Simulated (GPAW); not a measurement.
Planning a run of GPAW 26.7.0 on HgS (Cinnabar). The input:

```python
import json
import numpy as np
from gpaw.mpi import world
from gpaw.response.g0w0 import G0W0

gw = G0W0('full.gpw',
    filename='gw',
    kpts=[0],
    bands=(34, 38),
    ecut=50,
    nbands=113,
    integrate_gamma='WS',
    mpa={'npoles': 4, 'wrange': [0, 40], 'varpi': 20.0, 'eta0': 0.01, 'eta_rest': 1.0, 'alpha': 1})
gw.calculate()
res = {mode: {k: v for k, v in r.items() if k != 'sigma_eskwn'}
       for mode, r in gw.all_results.items()}

if world.rank == 0:
    with open('result.json', 'w') as f:
        json.dump(res, f, default=lambda x: x.tolist())
```

```sh
mpirun -n 4 gpaw python run.py
```

The stored states that it reads are on a 3×3×2 mesh. The structure is trigonal, space group P3_221 (No. 154). The conventional cell has a = 4.145 Å, b = 4.145 Å, c = 9.496 Å, α = 90.00°, β = 90.00°, γ = 120.00°. Nearest to Hg lie 2 S at 2.37 Å. Nearest to S lie 2 Hg at 2.37 Å. Farther neighbours and most contacts between anions are not listed.

How long will it take on 4 MPI ranks of Arm Neoverse V1, shared host, and how much memory?

It took 43 s; on shared hardware allow 21 s to 85 s. Peak host memory was 1.4 GiB.

The screening grows as filled bands × empty bands × pairs of k points, times the square of the screening basis for the matrix.

[Paths, hosts, dates, memory and timing lines, banners, echoed tables and standing remarks are left out of the program output.]

[Logs are printed without paths, hosts, clocks, repeated set-up lines and the standing remarks that a program may print on its own settings, such as how far it seeks lower states.]

[Runs of the session that timed out or met a known fault of the program may be left out.]

[Hosts, paths, dates, database ids (printed as entryN), source tags and the programs' standing remarks are cut or masked in the printed files.]
